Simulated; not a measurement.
Entries from a set of simulations; values are calculated unless marked as measured.

```
! title: BiPd (P6_3/mmc): converging λ and the resistivity
! method: DFT PBEsol, scalar-relativistic, plane waves, PAW
! program: unnamed code
! settings of one run: cutoff 420 eV, 6×6×4 k-mesh, Methfessel-Paxton occupations, smearing width 0.2 eV, 8×8×8 scattering mesh, electron occupations off, 2×2×2 q-mesh
! cost: 17 runs, 13 min in all on 8 threads of Arm Neoverse V2, shared host (the runs of this entry)
! notes: The program’s warnings: phonon interpolation lacks quadrupole term. The resistivity is not converged: the component that moves most changes by 58 % between the two finest meshes at 300 K. No spin–orbit coupling, which matters for Bi. In the run quoted no mode is imaginary at the wavevectors of the 2×2×2 mesh; another run of the session found or stopped at an imaginary mode. Only scattering by harmonic phonons counts; impurities, grain boundaries and thermal expansion are left out.
! run: PBEsol, q 2×2×2, k 6×6×4, scattering 8×8×8 (k mesh 6×6×4)
! coupling constant λ: 0.414
! log mean phonon energy ħω_log: 9.16 meV
! states at the Fermi level: 0.989 states/eV/spin/cell
! resistivity at 300 K: 11.2, 11.2, 11.5 μΩ cm (xx, yy, zz)
! Drude plasma energy: 6.64, 6.64, 6.74 eV (xx, yy, zz)
! resistivity times mean free path: 11.0, 11.0, 9.44 × 10⁻¹⁶ Ω m² (xx, yy, zz)
! Hall coefficient at 300 K: -8.3, -8.3, -18 (field along x, y, z) × 10⁻¹¹ m³/C
! change between its two finest scattering meshes: λ 2 %, resistivity at 300 K 58 %
! time of that run: 63 s
CELL_PARAMETERS angstrom
4.25765 0.00000 0.00000
-2.12883 3.68724 0.00000
0.00000 0.00000 5.62483
ATOMIC_POSITIONS crystal
Bi 0.33333 0.66667 0.25000
Bi 0.66667 0.33333 0.75000
Pd 0.00000 0.00000 0.00000
Pd 0.00000 0.00000 0.50000
```

[Logs are printed without paths, hosts, clocks, repeated set-up lines and the standing remarks that a program may print on its own settings, such as how far it seeks lower states.]

[Hosts, paths, dates, database ids (printed as entryN), source tags and the programs' standing remarks are cut or masked in the printed files.]
